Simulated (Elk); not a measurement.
# How the number of empty states moves the magnetism of KFeF3

One start of KFeF3 is run at each rung of the number of empty states.

Program: Elk 11.2.3 (patched build). Level of theory: LDA (Perdew-Wang); all-electron APW+lo, Dirac cores, scalar-relativistic bands. Results are calculated unless marked as measured.

## (1) Starting point

It takes space group Pm-3m (No. 221, cubic). Conventional cell: a = 4.120 Å, b = 4.120 Å, c = 4.120 Å, α = 90.00°, β = 90.00°, γ = 90.00°. Nearest to K lie 12 F at 2.91 Å. Nearest to Fe lie 6 F at 2.06 Å. Nearest to F lie 2 Fe at 2.06 Å and 4 K at 2.91 Å. Farther neighbours and most contacts between anions are not listed.

## (2) Rung 1 (2 empty states an atom), start ferro +

Spin-polarised states are expanded in the spinless ones, so the number of empty states is a basis size that must be tested.

The last three numbers of an atom's line are a seed field in its sphere. It points against the wanted moment and shrinks by the factor reducebf each loop.

elk.in reads:

```
tasks
  0

xctype
  3

rgkmax
  7.0

nempty
  2

swidth
  0.003

reducebf
  0.6

epsengy
  1e-05

maxscl
  100

lmaxi
  2

stype
  0

spinpol
  .true.

sppath
  './'

avec
  7.78529368823 0.00000000000 0.00000000000
  0.00000000000 7.78529368823 0.00000000000
  0.00000000000 0.00000000000 7.78529368823

atoms
  3
  'K.in'
  1
  0.5000000000 0.5000000000 0.5000000000   0.000000 0.000000 0.000000
  'Fe.in'
  1
  0.0000000000 0.0000000000 0.0000000000   0.000000 0.000000 -0.600000
  'F.in'
  3
  0.5000000000 0.0000000000 0.0000000000   0.000000 0.000000 0.000000
  0.0000000000 0.5000000000 0.0000000000   0.000000 0.000000 0.000000
  0.0000000000 0.0000000000 0.5000000000   0.000000 0.000000 0.000000

ngridk
  6 6 6
```

Command:

```sh
$ OMP_NUM_THREADS=2 elk
```

Numbers of over 12 decimals in the logs are rounded to 6 here.

Output:

```text
Warning(init1): few empty states an atom for a second variation :    2.000000000
 they are its basis, with spin, DFT+U, afieldc (12 by default), in Hartree-Fock and RDMFT; 30 and more for pressures

--- INFO.OUT ---
┌─────────────────────────┐
│ Elk code version 11.2.3 │
└─────────────────────────┘

All units are atomic (Hartree, Bohr, etc.)

┌─────────────────────────────────────────────────┐
│ Ground-state run starting from atomic densities │
└─────────────────────────────────────────────────┘

Lattice vectors :
   7.785293688       0.000000000       0.000000000
   0.000000000       7.785293688       0.000000000
   0.000000000       0.000000000       7.785293688

Species : 1 (K)
 parameters loaded from : K.in
 name : potassium
 nuclear charge    :   -19.00000000
 electronic charge :    19.00000000
 atomic mass :    71271.84090
 muffin-tin radius :    2.400000000
 number of radial points in muffin-tin :    497
 inner part over the whole radius :   0.9891652203E-02
 number on inner part of muffin-tin    :    349
 approximate nuclear radius :   0.6514746337E-04
 number of mesh points to nuclear radius :    160
 atomic positions (lattice), magnetic fields (Cartesian) :
  1 :   0.00000000  0.00000000  0.00000000    0.00000000  0.00000000  0.00000000

Species : 2 (Fe)
 parameters loaded from : Fe.in
 name : iron
 nuclear charge    :   -26.00000000
 electronic charge :    26.00000000
 atomic mass :    101799.2075
 muffin-tin radius :    2.095989188
 number of radial points in muffin-tin :    497
 inner part over the whole radius :   0.9828733506E-02
 number on inner part of muffin-tin    :    349
 approximate nuclear radius :   0.7160107270E-04
 number of mesh points to nuclear radius :    168
 atomic positions (lattice), magnetic fields (Cartesian) :
  1 :   0.50000000  0.50000000  0.50000000    0.00000000  0.00000000 -0.60000000

Species : 3 (F)
 parameters loaded from : F.in
 name : fluorine
 nuclear charge    :   -9.000000000
 electronic charge :    9.000000000
 atomic mass :    34631.97045
 muffin-tin radius :    1.746657656
 number of radial points in muffin-tin :    297
 inner part over the whole radius :   0.9625867813E-02
 number on inner part of muffin-tin    :    204
 approximate nuclear radius :   0.5278478738E-04
 number of mesh points to nuclear radius :     89
 atomic positions (lattice), magnetic fields (Cartesian) :
  1 :   0.00000000  0.50000000  0.50000000    0.00000000  0.00000000  0.00000000
  2 :   0.50000000  0.00000000  0.50000000    0.00000000  0.00000000  0.00000000
  3 :   0.50000000  0.50000000  0.00000000    0.00000000  0.00000000  0.00000000

Total number of atoms per unit cell :    5
Total muffin-tin volume :    163.4391198
 ratio of muffin-tin to unit cell volume :   0.3463626182

Spin treatment :
 spin-polarised
 global magnetic field (Cartesian) :    0.000000000       0.000000000       0.000000000
 collinear magnetisation in z-direction

Number of Bravais lattice symmetries :   48
Number of crystal symmetries         :   48
Crystal has inversion symmetry
Real symmetric eigensolver will be used

k-point grid :      6     6     6
k-point offset :    0.000000000       0.000000000       0.000000000
k-point set is reduced with full crystal symmetry group
Total number of k-points :       20

Muffin-tin radius times maximum |G+k| :    7.000000000
 using average radius
Maximum |G+k| for APW functions       :    3.594919479
Maximum (1/2)|G+k|²                   :    6.461723028
Maximum |G| for potential and density :    12.00000000
Constant for pseudocharge density :    7
 order of it for each species :   14  14  14
 order of it for pair densities of each species (exact exchange by exxq0 0: 14) :   14  11   7
Radial integration step length :    1

G-vector grid sizes :     30    30    30
Number of G-vectors :    13805

Maximum angular momentum used for
 APW functions            :    8
 outer part of muffin-tin :    6
 inner part of muffin-tin :    2

Number of empty states         :     10
Total number of valence states :     68
Total number of core states    :     26

Third-order local-orbitals added for an l without core states : T
Total number of local-orbitals :     64

Exchange-correlation functional :      3     0     0
 Perdew-Wang/Ceperley-Alder, Phys. Rev. B 45, 13244 (1992)
 gradient requirement :    0
 local density approximation (LDA)

Smearing type :    0
 Gaussian
Smearing width :   0.3000000000E-02
Effective electronic temperature (K) :    947.3250744

Mixing type :    3
 Broyden mixing, J. Phys. A: Math. Gen. 17, L317 (1984)

Kohn-Sham potential initialised from atomic data

┌──────────────────────────────┐
│ Self-consistent loop started │
└──────────────────────────────┘

┌─────────────────┐
│ Loop number : 1 │
└─────────────────┘

Energies :
 Fermi                       :     0.17179147581409E-01
 sum of occupied eigenvalues :     -1243.6748653044
 electron kinetic            :      2191.6834244562
 core electron kinetic       :      1936.1794574079
 Coulomb                     :     -4245.8410832870
 Coulomb potential           :     -3272.0115067412
 nuclear-nuclear             :     -349.34553676043
 electron-nuclear            :     -4531.0911388301
 Hartree                     :      634.59559230354
 Madelung                    :     -2609.8353299164
 xc potential                :     -163.15981092147
 xc effective B-field        :    -0.244014
 external B-field            :      0.000000
 exchange                    :     -109.91480902426
 correlation                 :     -5.701763
 electron entropic           :    -0.63437469843988E-03
 total energy                :     -2169.7748650441
 (external B-field energy excluded from total)

Density of states at Fermi energy :    140.9721552
 (states/Hartree/unit cell)

Estimated indirect band gap :   0.2307865241E-02
 from k-point 8 to k-point 12
Estimated direct band gap   :   0.2771964722E-02
 at k-point 6

Charges :
 core                        :    26.00000000
 valence                     :    46.00000000
 interstitial                :    4.228735090
 muffin-tins (core leakage)
  species : 1 (K)
   atom 1                    :    17.51996689     ( -0.3352268832E-05)
  species : 2 (Fe)
   atom 1                    :    23.97645031     ( -0.3490106428E-05)
  species : 3 (F)
   atom 1                    :    8.758282568     ( -0.4559480676E-05)
   atom 2                    :    8.758282568     ( -0.4559480676E-05)
   atom 3                    :    8.758282568     ( -0.4559480676E-05)
 total in muffin-tins        :    67.77126491
 total calculated charge     :    71.99966681
 total charge                :    72.00000000
 error                       :   0.3331852819E-03

Moments :
 interstitial                :   0.1980039872
 muffin-tins
  species : 1 (K)
   atom 1                    :  -0.2850277579E-03
  species : 2 (Fe)
   atom 1                    :    3.558761626
  species : 3 (F)
   atom 1                    :   0.8116507034E-01
   atom 2                    :   0.8116507034E-01
   atom 3                    :   0.8116507034E-01
 total in muffin-tins        :    3.801971810
 total moment                :    3.999975797

[... earlier loops left out ...]

┌──────────────────┐
│ Loop number : 17 │
└──────────────────┘

Energies :
 Fermi                       :     0.139754
 sum of occupied eigenvalues :     -1235.4726869912
 electron kinetic            :      2188.6230551601
 core electron kinetic       :      1936.5018953452
 Coulomb                     :     -4242.9273917348
 Coulomb potential           :     -3271.9243329641
 nuclear-nuclear             :     -349.34553676043
 electron-nuclear            :     -4525.3127009487
 Hartree                     :      631.73084597437
 Madelung                    :     -2606.9652252527
 xc potential                :     -151.93526958225
 xc effective B-field        :    -0.236138
 external B-field            :      0.000000
 exchange                    :     -109.41465435266
 correlation                 :     -5.683032
 electron entropic           :    -0.55402968815486E-03
 total energy                :     -2169.4025773653
 (external B-field energy excluded from total)

Density of states at Fermi energy :    123.1177085
 (states/Hartree/unit cell)

Estimated indirect band gap :   0.1027585061E-03
 from k-point 8 to k-point 9
Estimated direct band gap   :   0.3047859734E-02
 at k-point 6

Charges :
 core                        :    26.00000000
 valence                     :    46.00000000
 interstitial                :    4.690479147
 muffin-tins (core leakage)
  species : 1 (K)
   atom 1                    :    17.58069864     ( -0.3353808708E-05)
  species : 2 (Fe)
   atom 1                    :    24.08271609     ( -0.3490106737E-05)
  species : 3 (F)
   atom 1                    :    8.548702040     ( -0.4559463812E-05)
   atom 2                    :    8.548702040     ( -0.4559463812E-05)
   atom 3                    :    8.548702040     ( -0.4559463812E-05)
 total in muffin-tins        :    67.30952085
 total calculated charge     :    71.99969737
 total charge                :    72.00000000
 error                       :   0.3026328528E-03

Moments :
 interstitial                :   0.1923111950
 muffin-tins
  species : 1 (K)
   atom 1                    :  -0.1536245664E-02
  species : 2 (Fe)
   atom 1                    :    3.506448426
  species : 3 (F)
   atom 1                    :   0.1009159531
   atom 2                    :   0.1009159531
   atom 3                    :   0.1009159531
 total in muffin-tins        :    3.807660040
 total moment                :    3.999971235

┌──────────────────────────────┐
│ Self-consistent loop stopped │
└──────────────────────────────┘

Wrote STATE.OUT
```

Elapsed: 37 s, on 2 threads of Arm Neoverse V2, shared host; peak memory 0.11 GiB; 72 s of CPU time.

Spin moment in the muffin-tin sphere by atom:

```tsv
atom	spin moment in the muffin-tin sphere (μB)
K1	0.00
Fe2	3.51
F3	0.10
F4	0.10
F5	0.10
```

Read from the output:

```
magnetization : 4.000 μB
final state   : ferromagnetic
```

After 17 cycles the largest moment stands at 3.51 μB.

## (3) Rung 2 (4 empty states an atom), start ferro +

elk.in, as its differences from that of step 2:

```diff
@@ -10,3 +10,3 @@
 nempty
-  2
+  4
```

Command:

```sh
$ OMP_NUM_THREADS=2 elk
```

Output:

```text
Warning(init1): few empty states an atom for a second variation :    4.000000000
 they are its basis, with spin, DFT+U, afieldc (12 by default), in Hartree-Fock and RDMFT; 30 and more for pressures

--- INFO.OUT ---
┌─────────────────────────┐
│ Elk code version 11.2.3 │
└─────────────────────────┘

All units are atomic (Hartree, Bohr, etc.)

┌─────────────────────────────────────────────────┐
│ Ground-state run starting from atomic densities │
└─────────────────────────────────────────────────┘

Lattice vectors :
   7.785293688       0.000000000       0.000000000
   0.000000000       7.785293688       0.000000000
   0.000000000       0.000000000       7.785293688

Species : 1 (K)
 muffin-tin radius :    2.400000000
 atomic positions (lattice), magnetic fields (Cartesian) :
  1 :   0.00000000  0.00000000  0.00000000    0.00000000  0.00000000  0.00000000

Species : 2 (Fe)
 muffin-tin radius :    2.095989188
 atomic positions (lattice), magnetic fields (Cartesian) :
  1 :   0.50000000  0.50000000  0.50000000    0.00000000  0.00000000 -0.60000000

Species : 3 (F)
 muffin-tin radius :    1.746657656
 atomic positions (lattice), magnetic fields (Cartesian) :
  1 :   0.00000000  0.50000000  0.50000000    0.00000000  0.00000000  0.00000000
  2 :   0.50000000  0.00000000  0.50000000    0.00000000  0.00000000  0.00000000
  3 :   0.50000000  0.50000000  0.00000000    0.00000000  0.00000000  0.00000000

Total number of atoms per unit cell :    5
Total muffin-tin volume :    163.4391198
 ratio of muffin-tin to unit cell volume :   0.3463626182

Spin treatment :
 spin-polarised
 global magnetic field (Cartesian) :    0.000000000       0.000000000       0.000000000
 collinear magnetisation in z-direction

[...]
electron-nuclear            :     -4525.3768359714
 Hartree                     :      631.78649765049
 Madelung                    :     -2606.9969251696
 xc potential                :     -151.93749920950
 xc effective B-field        :    -0.242149
 external B-field            :      0.000000
 exchange                    :     -109.42099749658
 correlation                 :     -5.682834
 electron entropic           :    -0.54628279333426E-03
 total energy                :     -2169.4038963213
 (external B-field energy excluded from total)

Density of states at Fermi energy :    121.3961763
 (states/Hartree/unit cell)

Estimated indirect band gap :   0.2569002904E-02
 from k-point 8 to k-point 12
Estimated direct band gap   :   0.2961850053E-02
 at k-point 6

Charges :
 core                        :    26.00000000
 valence                     :    46.00000000
 interstitial                :    4.687522118
 muffin-tins (core leakage)
  species : 1 (K)
   atom 1                    :    17.58062941     ( -0.3353808541E-05)
  species : 2 (Fe)
   atom 1                    :    24.08529658     ( -0.3490106732E-05)
  species : 3 (F)
   atom 1                    :    8.548850631     ( -0.4559463860E-05)
   atom 2                    :    8.548850631     ( -0.4559463860E-05)
   atom 3                    :    8.548850631     ( -0.4559463860E-05)
 total in muffin-tins        :    67.31247788
 total calculated charge     :    71.99969803
 total charge                :    72.00000000
 error                       :   0.3019664258E-03

Moments :
 interstitial                :   0.1624069942
 muffin-tins
  species : 1 (K)
   atom 1                    :  -0.2151494785E-02
  species : 2 (Fe)
   atom 1                    :    3.546205631
  species : 3 (F)
   atom 1                    :   0.9783968849E-01
   atom 2                    :   0.9783968849E-01
   atom 3                    :   0.9783968849E-01
 total in muffin-tins        :    3.837573202
 total moment                :    3.999980196

┌──────────────────────────────┐
│ Self-consistent loop stopped │
└──────────────────────────────┘

Wrote STATE.OUT
```

It took 45 s on 2 threads; peak memory 0.11 GiB.

Spin moment in the muffin-tin sphere by atom:

```tsv
atom	spin moment in the muffin-tin sphere (μB)
K1	0.00
Fe2	3.55
F3	0.10
F4	0.10
F5	0.10
```

Read from the output:

- magnetization: 4.000 μB
- final state: ferromagnetic

The largest moment moves by +0.04 μB from rung 1, at 1.2 times its CPU time.

(Part 1 of 2 ends here.)

[Logs and program files are shortened in this print: banners, set-up blocks, solver, clock and traceback lines can be left out without a mark of their own.]

[Logs are printed without paths, hosts, clocks, repeated set-up lines and the standing remarks that a program may print on its own settings, such as how far it seeks lower states.]

[Hosts, paths, dates, database ids (printed as entryN), source tags and the programs' standing remarks are cut or masked in the printed files.]

[Where a cell is said to come from a database of computed structures, the database is the Materials Project.]
